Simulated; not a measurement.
# MgCo3C (Pm-3m): Grüneisen parameters, part 2 of 2

Wanted: mode Grüneisen parameters of MgCo3C (Pm-3m).

DFT PBEsol, scalar-relativistic, plane waves, PAW; PAW set soft_1.

So far, highest frequency on the path or at a solved wavevector (cm⁻¹): step 2 (the dispersion) 757.

## 4. Phonons at the other volume, volume ratio 0.97

The phonons are repeated at this volume on the same k and q meshes.

input.yaml reads:

```yaml
crystal:
  lattice:
    - [3.6901221479, 0.0, 0.0]
    - [0.0, 3.6901221479, 0.0]
    - [0.0, 0.0, 3.6901221479]
  atoms:
    - { symbol: Mg, position: [0.0, 0.0, 0.0] }
    - { symbol: Co, position: [0.0, 0.5, 0.5], spin: 0.36 }
    - { symbol: Co, position: [0.5, 0.0, 0.5], spin: 0.36 }
    - { symbol: Co, position: [0.5, 0.5, 0.0], spin: 0.36 }
    - { symbol: C, position: [0.5, 0.5, 0.5] }
kpoints:
  mp_grid: { grid: [12, 12, 12] }
hamiltonian:
  xc: pbesol
  pseudopotentials: { kind: paw, paw: { folder: soft_1 }, xc_functional: pbe }
scf:
  occupations: { method: gaussian, width: 0.15 }
output:
  eigenvalues: true
  populations: true
magnetization:
  spin_polarized: true
phonons:
  method: dfpt
  qmesh: [2, 2, 2]
  temperatures: { t_max: 1000, t_step: 50 }
  qpath:
    path:
      - [[0.0, 0.0, 0.0], [0.0, 0.5, 0.0], [0.5, 0.5, 0.0], [0.0, 0.0, 0.0], [0.5, 0.5, 0.5], [0.0, 0.5, 0.0]]
      - [[0.5, 0.5, 0.5], [0.5, 0.5, 0.0]]
    npoints: 10
```

On the command line:

```sh
dft run input.yaml --threads 4 --pin off --max-ram 10240MiB --backend cpu --events-out ev --progress --plain --runs-dir out
```

Numbers of over 12 decimals in the logs are rounded to 6 here.

Log:

```text
[...]
Crystal: 5 atoms, lattice volume = 50.248 Å³
Basis set: ecut = 420 eV, 1021 PW (Γ), exchange–correlation on 50×50×50 points (8 copies of the dense FFT grid, shifted against one another)
Bands: 40, of which v1, the nominal top of the filled ones, is band 33 counted from 1 (32 counted from 0)
Symmetry: 48 space group operations
[...]
k-points: 84 of 1728
[...]
Starting moments: Σ|m| = 1.08 μB on 3 of 5 sites
[...]
SCF 1 converged in 13 iterations: F = -17438.239816 eV  dr2 = 2.36e-9
[...]
SCF iter   8: F=-17438.239816 eV  HF=-17438.239816 eV  |F-HF|=0.00e0  |Δ(HF+E_count)|=  3.64e-12  Δρ=1.56e-8 (↑1.56e-8 ↓1.37e-8)  dr2=2.95e-13  dr2_m=9.96e-16  M=0.938 μB ∫|m|=1.182 μB  ethr=1.00e-12  ⟨swp⟩=4.0  Hψ=28155  notcnv=0
SCF 2 converged in 8 iterations: F = -17438.239816 eV  dr2 = 2.95e-13
[...]
SCF iter   8: F=-17438.239816 eV  HF=-17438.239816 eV  |F-HF|=3.64e-12  |Δ(HF+E_count)|=  3.64e-12  Δρ=5.55e-8 (↑5.55e-8 ↓5.34e-8)  dr2=4.02e-12  dr2_m=2.03e-15  M=0.938 μB ∫|m|=1.182 μB  ethr=1.00e-12  ⟨swp⟩=1.0  Hψ=14173  notcnv=0
SCF 3 converged in 8 iterations: F = -17438.239816 eV  dr2 = 4.02e-12
[...]
NSCF: frozen V_eff on 84 k-points
[...]
SCF converged after 8 iterations
Magnetization: 0.9377 μB (32.9688 up, 32.0312 down)
Absolute magnetization: 1.1823 μB (∫|ρ↑−ρ↓|, with the PAW one-centre terms)
[...]
Per-site moments (μB) at R_I (Å): [(-0.018295, 1.076341), (0.330734, 0.761088), (0.330734, 0.761088), (0.330734, 0.761088), (-0.029283, 0.761088)]
Free energy (F): -17438.239816 eV
[...]
Internal energy: -17438.204325 eV  (E = F + TS)
E sigma→0 (E₀):  -17438.222071 eV
Entropy (-TS):   -0.035491 eV (-7.098 meV/atom)
Fermi energy:    16.104046 eV
[...]
--- Band table (eV; the first three rows and the last of 168) ---
  k-point 0 ↑: bands = [... 29 lower, 15.1844, 15.1844, 15.9709, 15.9709, 15.9709, 16.1671, 20.9200, 21.9910, ... 3 higher]
  k-point 1 ↑: bands = [... 29 lower, 15.1881, 15.1881, 15.9710, 16.0204, 16.0204, 16.1355, 20.9373, 21.5339, ... 3 higher]
  k-point 2 ↑: bands = [... 29 lower, 15.1927, 15.1927, 15.9712, 16.0420, 16.1670, 16.1670, 20.9844, 21.1654, ... 3 higher]
  k-point 83 ↓: bands = [... 29 lower, 15.2479, 15.8287, 15.8287, 16.4614, 16.4614, 16.4614, 18.6374, 18.6374, ... 3 higher]
[...]
ASR residual: 2.091e-5 → 0.000e0 eV/Å²; symmetrization residual: 1.676e-6 eV/Å²
  ASR residual per site (eV/Å²): 2.09e-5 1.25e-5 1.25e-5 1.25e-5 1.44e-5
[...]
--- Phonons (arbitrary-q DFPT): 4 irreducible q on the 2×2×2 mesh ---
[...]
interpolated dispersion: 62 rows × 15 modes
[...]
--- Löwdin populations: 5 sites ---
  site symbol       q [e]    m [muB]
     0     Mg      8.9341    -0.0095
     1     Co     16.7229     0.3506
     2     Co     16.7229     0.3506
     3     Co     16.7229     0.3506
     4      C      4.9999    -0.0490
  spilling = 0.013805 (of n_electrons = 65.000000)
```

Wall time 13 min (4 threads of Arm Neoverse V2, shared host); peak memory 3.6 GiB; 52 min of CPU time.

Numbers from this step:

```yaml
sum_rule_residual_before_enforcement: 2.09e-5 eV/Å²
highest_frequency_on_the_path_or_at_a_solved_wavevector: 790.4 cm⁻¹
mean_frequency: 333 cm⁻¹
debye_temperature_second_moment: 727 K
logarithmic_mean_frequency: 282.1 cm⁻¹
highest_optical_mode_at_the_zone_centre_no_lo_to_term: 657.7 cm⁻¹
lowest_optical_zone_centre_mode: 169.8 cm⁻¹
lowest_mode_on_the_q_mesh_acoustic_modes_at_gamma_apart: 140.2 cm⁻¹
zero_point_energy_per_atom: 61.92 meV
heat_capacity_at_300_k: 19.82 J/(mol atoms K)
vibrational_entropy_at_300_k: 20.45 J/(mol atoms K)
edges_of_the_widest_gap_between_branches_on_path_and_mesh: 427.8, 651.7 cm⁻¹
```

Frequencies (cm⁻¹) solved at each irreducible wavevector; negative means imaginary. Frequencies by wavevector, by row:

| q in reciprocal lattice units | star | mode 1 | mode 2 | mode 3 | mode 4 | mode 13 | mode 14 | mode 15 |
| --- | --- | --- | --- | --- | --- | --- | --- | --- |
| 0 0 0 | 1 | 0 | 0 | 0 | 169.8 | 657.7 | 657.7 | 657.7 |
| 0 0 -0.5 | 3 | 140.2 | 140.2 | 166.5 | 166.5 | 654.2 | 654.2 | 778.9 |
| 0 -0.5 -0.5 | 3 | 148.1 | 159.4 | 159.4 | 179.1 | 651.7 | 781.6 | 781.6 |
| -0.5 -0.5 -0.5 | 1 | 150.5 | 150.5 | 150.5 | 152.4 | 790.4 | 790.4 | 790.4 |

The highest optical mode at the zone centre (no LO-TO term) is 657.7 cm⁻¹, +40.0 cm⁻¹ against the base run.

## 5. Relaxing at another volume, volume ratio 1.03

The volume is scaled by 1.03 and held; symmetry leaves nothing to relax, so this is a single point. The modes can then be followed against volume.

input.yaml, the sections that differ from step 4:

```yaml
crystal:
  lattice:
    - [3.7646901604, 0.0, 0.0]
    - [0.0, 3.7646901604, 0.0]
    - [0.0, 0.0, 3.7646901604]
  atoms:
    - { symbol: Mg, position: [0.0, 0.0, 0.0] }
    - { symbol: Co, position: [0.0, 0.5, 0.5], spin: 0.38 }
    - { symbol: Co, position: [0.5, 0.0, 0.5], spin: 0.38 }
    - { symbol: Co, position: [0.5, 0.5, 0.0], spin: 0.38 }
    - { symbol: C, position: [0.5, 0.5, 0.5] }
output:
  forces: true
  stress: true
  eigenvalues: true
  populations: true
# kpoints, hamiltonian, scf, magnetization: as in step 4
# phonons: removed
```

Log:

```text
[...]
Crystal: 5 atoms, lattice volume = 53.357 Å³
Basis set: ecut = 420 eV, 1021 PW (Γ), exchange–correlation on 54×54×54 points (8 copies of the dense FFT grid, shifted against one another)
Bands: 40, of which v1, the nominal top of the filled ones, is band 33 counted from 1 (32 counted from 0)
Symmetry: 48 space group operations
[...]
k-point 83 ↓: bands = [... 29 lower, 14.1776, 14.7239, 14.7239, 15.3164, 15.3164, 15.3164, 17.2870, 17.2870, ... 3 higher]
--- Löwdin populations: 5 sites ---
  site symbol       q [e]    m [muB]
     0     Mg      8.9433    -0.0120
     1     Co     16.7132     0.3848
     2     Co     16.7132     0.3848
     3     Co     16.7132     0.3848
     4      C      5.0102    -0.0560
  spilling = 0.013953 (of n_electrons = 65.000000)
[key lines of the parts left out:]
SCF converged after 13 iterations
Magnetization: 1.0215 μB (33.0107 up, 31.9893 down)
Free energy (F): -17438.243120 eV
Fermi energy:    14.970231 eV
P = ⅓ Tr σ = -6.0076 GPa (-60.076 kbar)
```

It took 7.8 s on 4 threads; peak memory 0.58 GiB; 29 s of CPU time.

Numbers from this step:

```yaml
magnetization: 1.021 μB
absolute_magnetization: 1.308 μB
site_moments: -0.02151, 0.3654, 0.3654, 0.3654, -0.03386 μB
pressure: -6.008 GPa
volume_per_atom: 10.67 Å³
```

The cell carries a net spin moment of 1.02 μB and an absolute one of 1.31 μB.

## 6. Phonons at the other volume, volume ratio 1.03

The phonons are repeated at this volume on the same k and q meshes.

input.yaml, the sections that differ from step 5:

```yaml
crystal:
  lattice:
    - [3.7646901604, 0.0, 0.0]
    - [0.0, 3.7646901604, 0.0]
    - [0.0, 0.0, 3.7646901604]
  atoms:
    - { symbol: Mg, position: [0.0, 0.0, 0.0] }
    - { symbol: Co, position: [0.0, 0.5, 0.5], spin: 0.4 }
    - { symbol: Co, position: [0.5, 0.0, 0.5], spin: 0.4 }
    - { symbol: Co, position: [0.5, 0.5, 0.0], spin: 0.4 }
    - { symbol: C, position: [0.5, 0.5, 0.5] }
output:
  eigenvalues: true
  populations: true
phonons:
  method: dfpt
  qmesh: [2, 2, 2]
  temperatures: { t_max: 1000, t_step: 50 }
  qpath:
    path:
      - [[0.0, 0.0, 0.0], [0.0, 0.5, 0.0], [0.5, 0.5, 0.0], [0.0, 0.0, 0.0], [0.5, 0.5, 0.5], [0.0, 0.5, 0.0]]
      - [[0.5, 0.5, 0.5], [0.5, 0.5, 0.0]]
    npoints: 10
# kpoints, hamiltonian, scf, magnetization: as in step 5
```

Log:

```text
[...]
Crystal: 5 atoms, lattice volume = 53.357 Å³
Basis set: ecut = 420 eV, 1021 PW (Γ), exchange–correlation on 54×54×54 points (8 copies of the dense FFT grid, shifted against one another)
Bands: 40, of which v1, the nominal top of the filled ones, is band 33 counted from 1 (32 counted from 0)
Symmetry: 48 space group operations
[...]
k-points: 84 of 1728
[...]
--- Phonons (arbitrary-q DFPT): 4 irreducible q on the 2×2×2 mesh ---
[...]
interpolated dispersion: 62 rows × 15 modes
[...]
--- Löwdin populations: 5 sites ---
  site symbol       q [e]    m [muB]
     0     Mg      8.9433    -0.0120
     1     Co     16.7132     0.3848
     2     Co     16.7132     0.3848
     3     Co     16.7132     0.3848
     4      C      5.0102    -0.0560
  spilling = 0.013953 (of n_electrons = 65.000000)
[key lines of the parts left out:]
SCF converged after 8 iterations
Magnetization: 1.0215 μB (33.0107 up, 31.9893 down)
Free energy (F): -17438.243120 eV
Fermi energy:    14.970179 eV
```

The job ended after 14 min (4 threads; peak memory 3.8 GiB; 54 min of CPU time).

Numbers from this step:

```
sum-rule residual before enforcement                       : 2.61e-5 eV/Å²
highest frequency on the path or at a solved wavevector    : 724.2 cm⁻¹
mean frequency                                             : 302 cm⁻¹
Debye temperature (second moment)                          : 656 K
logarithmic mean frequency                                 : 257.8 cm⁻¹
highest optical mode at the zone centre (no LO-TO term)    : 579.1 cm⁻¹
lowest optical zone-centre mode                            : 162.9 cm⁻¹
lowest mode on the q mesh (acoustic modes at Γ apart)      : 132.7 cm⁻¹
zero-point energy per atom                                 : 56.17 meV
heat capacity at 300 K                                     : 20.52 J/(mol atoms K)
vibrational entropy at 300 K                               : 22.21 J/(mol atoms K)
edges of the widest gap between branches, on path and mesh : 380.8, 573.1 cm⁻¹
```

Frequencies (cm⁻¹) solved at each irreducible wavevector; negative means imaginary. Frequencies by wavevector, by row:

| q in reciprocal lattice units | star | mode 1 | mode 2 | mode 3 | mode 4 | mode 13 | mode 14 | mode 15 |
| --- | --- | --- | --- | --- | --- | --- | --- | --- |
| 0 0 0 | 1 | 0 | 0 | 0 | 162.9 | 579.1 | 579.1 | 579.1 |
| 0 0 -0.5 | 3 | 132.7 | 132.7 | 154.7 | 154.7 | 575.6 | 575.6 | 712.1 |
| 0 -0.5 -0.5 | 3 | 147.4 | 150.4 | 150.4 | 171.4 | 573.1 | 715 | 715 |
| -0.5 -0.5 -0.5 | 1 | 137.3 | 137.3 | 137.3 | 149.6 | 724.2 | 724.2 | 724.2 |

The highest optical mode at the zone centre (no LO-TO term) is 579.1 cm⁻¹, -38.5 cm⁻¹ against the base run.

## 7. Grüneisen parameters

The Grüneisen parameter of a mode is minus the logarithmic change of its frequency with volume, −d ln ω / d ln V; weighted by heat capacity it gives the expansion.

Numbers from this step:

| Quantity | Value |
| --- | --- |
| bulk modulus | 217.5 GPa |

The phonon branches at the labelled points (cm⁻¹):

| point | branch 1 | branch 2 | branch 3 | branch 4 | branch 12 | branch 13 | branch 14 | branch 15 |
| --- | --- | --- | --- | --- | --- | --- | --- | --- |
| Γ | 0 | 0 | 0 | 166 | 320 | 618 | 618 | 618 |
| halfway | 84 | 84 | 134 | 172 | 316 | 616 | 616 | 678 |
| X | 136 | 136 | 160 | 160 | 322 | 614 | 614 | 745 |
| halfway | 144 | 154 | 167 | 176 | 339 | 613 | 678 | 746 |
| M | 148 | 155 | 155 | 175 | 369 | 612 | 748 | 748 |
| halfway | 113 | 116 | 172 | 181 | 317 | 614 | 678 | 679 |
| Γ | 0 | 0 | 0 | 166 | 320 | 618 | 618 | 618 |
| halfway | 130 | 130 | 182 | 190 | 319 | 678 | 678 | 681 |
| R | 145 | 145 | 145 | 150 | 404 | 757 | 757 | 757 |
| halfway | 150 | 155 | 166 | 171 | 355 | 679 | 681 | 749 |
| X | 136 | 136 | 160 | 160 | 322 | 614 | 614 | 745 |
| jump to R | 145 | 145 | 145 | 150 | 404 | 757 | 757 | 757 |
| halfway | 149 | 151 | 151 | 170 | 382 | 682 | 752 | 752 |
| M | 148 | 155 | 155 | 175 | 369 | 612 | 748 | 748 |

The same for volume x 0.97:

| point | branch 1 | branch 2 | branch 3 | branch 4 | branch 12 | branch 13 | branch 14 | branch 15 |
| --- | --- | --- | --- | --- | --- | --- | --- | --- |
| Γ | 0 | 0 | 0 | 170 | 335 | 658 | 658 | 658 |
| X | 140 | 140 | 166 | 166 | 344 | 654 | 654 | 779 |
| M | 148 | 159 | 159 | 179 | 392 | 652 | 782 | 782 |
| Γ | 0 | 0 | 0 | 170 | 335 | 658 | 658 | 658 |
| R | 150 | 150 | 150 | 152 | 428 | 790 | 790 | 790 |
| X | 140 | 140 | 166 | 166 | 344 | 654 | 654 | 779 |
| R | 150 | 150 | 150 | 152 | 428 | 790 | 790 | 790 |
| M | 148 | 159 | 159 | 179 | 392 | 652 | 782 | 782 |

The same for volume x 1.03:

| point | branch 1 | branch 2 | branch 3 | branch 4 | branch 12 | branch 13 | branch 14 | branch 15 |
| --- | --- | --- | --- | --- | --- | --- | --- | --- |
| Γ | 0 | 0 | 0 | 163 | 305 | 579 | 579 | 579 |
| X | 133 | 133 | 155 | 155 | 301 | 576 | 576 | 712 |
| M | 147 | 150 | 150 | 171 | 347 | 573 | 715 | 715 |
| Γ | 0 | 0 | 0 | 163 | 305 | 579 | 579 | 579 |
| R | 137 | 137 | 137 | 150 | 381 | 724 | 724 | 724 |
| X | 133 | 133 | 155 | 155 | 301 | 576 | 576 | 712 |
| R | 137 | 137 | 137 | 150 | 381 | 724 | 724 | 724 |
| M | 147 | 150 | 150 | 171 | 347 | 573 | 715 | 715 |

Mode Grueneisen parameter -dln(w)/dln(V), modes matched by rank; at Γ the acoustic branches take the value of a neighbouring point of the path. The mode Grüneisen parameters at the labelled points ():

| point | branch 1 | branch 2 | branch 3 | branch 4 | branch 12 | branch 13 | branch 14 | branch 15 |
| --- | --- | --- | --- | --- | --- | --- | --- | --- |
| Γ | 1.05 | 1.05 | 1.76 | 0.68 | 1.54 | 2.12 | 2.12 | 2.12 |
| halfway | 1.08 | 1.08 | 1.45 | 0.85 | 1.52 | 2.13 | 2.13 | 1.76 |
| X | 0.92 | 0.92 | 1.22 | 1.22 | 2.27 | 2.13 | 2.13 | 1.49 |
| halfway | 0.60 | 0.90 | 1.22 | 1.32 | 2.08 | 2.14 | 1.75 | 1.49 |
| M | 0.08 | 0.97 | 0.97 | 0.72 | 2.05 | 2.14 | 1.48 | 1.48 |
| halfway | 0.71 | 1.08 | 1.65 | 0.95 | 1.55 | 2.13 | 1.75 | 1.76 |
| Γ | 1.15 | 1.54 | 1.72 | 0.68 | 1.54 | 2.12 | 2.12 | 2.12 |
| halfway | 0.89 | 0.89 | 0.92 | 1.62 | 1.58 | 1.75 | 1.75 | 1.76 |
| R | 1.53 | 1.53 | 1.53 | 0.31 | 1.94 | 1.46 | 1.46 | 1.46 |
| halfway | 0.54 | 1.16 | 1.51 | 0.92 | 1.94 | 1.74 | 1.75 | 1.48 |
| X | 0.92 | 0.92 | 1.22 | 1.22 | 2.27 | 2.13 | 2.13 | 1.49 |
| jump to R | 1.53 | 1.53 | 1.53 | 0.31 | 1.94 | 1.46 | 1.46 | 1.46 |
| halfway | 0.43 | 1.12 | 0.78 | 1.04 | 1.95 | 1.74 | 1.47 | 1.47 |
| M | 0.08 | 0.97 | 0.97 | 0.72 | 2.05 | 2.14 | 1.48 | 1.48 |

(dS/dlnV)/C_V. The thermodynamic Grueneisen parameter by temperature:

| temperature (K) | thermodynamic Grueneisen parameter |
| --- | --- |
| 50 | 1.16 |
| 100 | 1.31 |
| 150 | 1.38 |
| 200 | 1.42 |
| 250 | 1.44 |
| 300 | 1.46 |
| 350 | 1.47 |
| 400 | 1.47 |
| 450 | 1.48 |
| 500 | 1.48 |
| 550 | 1.49 |
| 600 | 1.49 |
| 650 | 1.49 |
| 700 | 1.49 |
| 750 | 1.49 |
| 800 | 1.49 |
| 850 | 1.49 |
| 900 | 1.49 |
| 950 | 1.50 |
| 1000 | 1.50 |

Gamma C_V/(B V) at the static volume. The volume expansion by temperature:

| temperature (K) | volume expansion (1e-6/K) |
| --- | --- |
| 50 | 2.11 |
| 100 | 9.02 |
| 150 | 14.2 |
| 200 | 17.6 |
| 250 | 19.9 |
| 300 | 21.6 |
| 350 | 22.9 |
| 400 | 23.8 |
| 450 | 24.4 |
| 500 | 25.0 |
| 550 | 25.4 |
| 600 | 25.7 |
| 650 | 25.9 |
| 700 | 26.1 |
| 750 | 26.3 |
| 800 | 26.5 |
| 850 | 26.6 |
| 900 | 26.7 |
| 950 | 26.8 |
| 1000 | 26.8 |

## 8. Outcome

```yaml
bulk_modulus: 218 GPa
thermodynamic_grueneisen_parameter_at_300_k: 1.456
volume_expansion_at_300_k_estimated: 21.65 × 10⁻⁶ K⁻¹
```

**Reading.** By this estimate the volume grows by 21.6 × 10⁻⁶ per kelvin at 300 K. The highest optical mode at Γ goes from 658 to 579 cm⁻¹ as the cell grows, a Grüneisen parameter of 2.12. Mode parameters on the path run from 0.08 to 2.6, with a median of 1.5. Branches are matched by rank, so values near crossings are rough. The expansion is the Grüneisen estimate at the static volume, with the static bulk modulus. The ferromagnetic order comes from parallel starting moments and need not be the ground state. The q mesh stands for a supercell only 7.5 Å across, so branches between the solved wavevectors are rough. With no gap, or one that is small against the smearing, the frequencies hang on the k mesh and the smearing, most of all near Kohn anomalies. The PAW files were made for PBE and serve the other functionals too.

[Logs are printed without paths, hosts, clocks, repeated set-up lines and the standing remarks that a program may print on its own settings, such as how far it seeks lower states.]

[Hosts, paths, dates, database ids (printed as entryN), source tags and the programs' standing remarks are cut or masked in the printed files.]
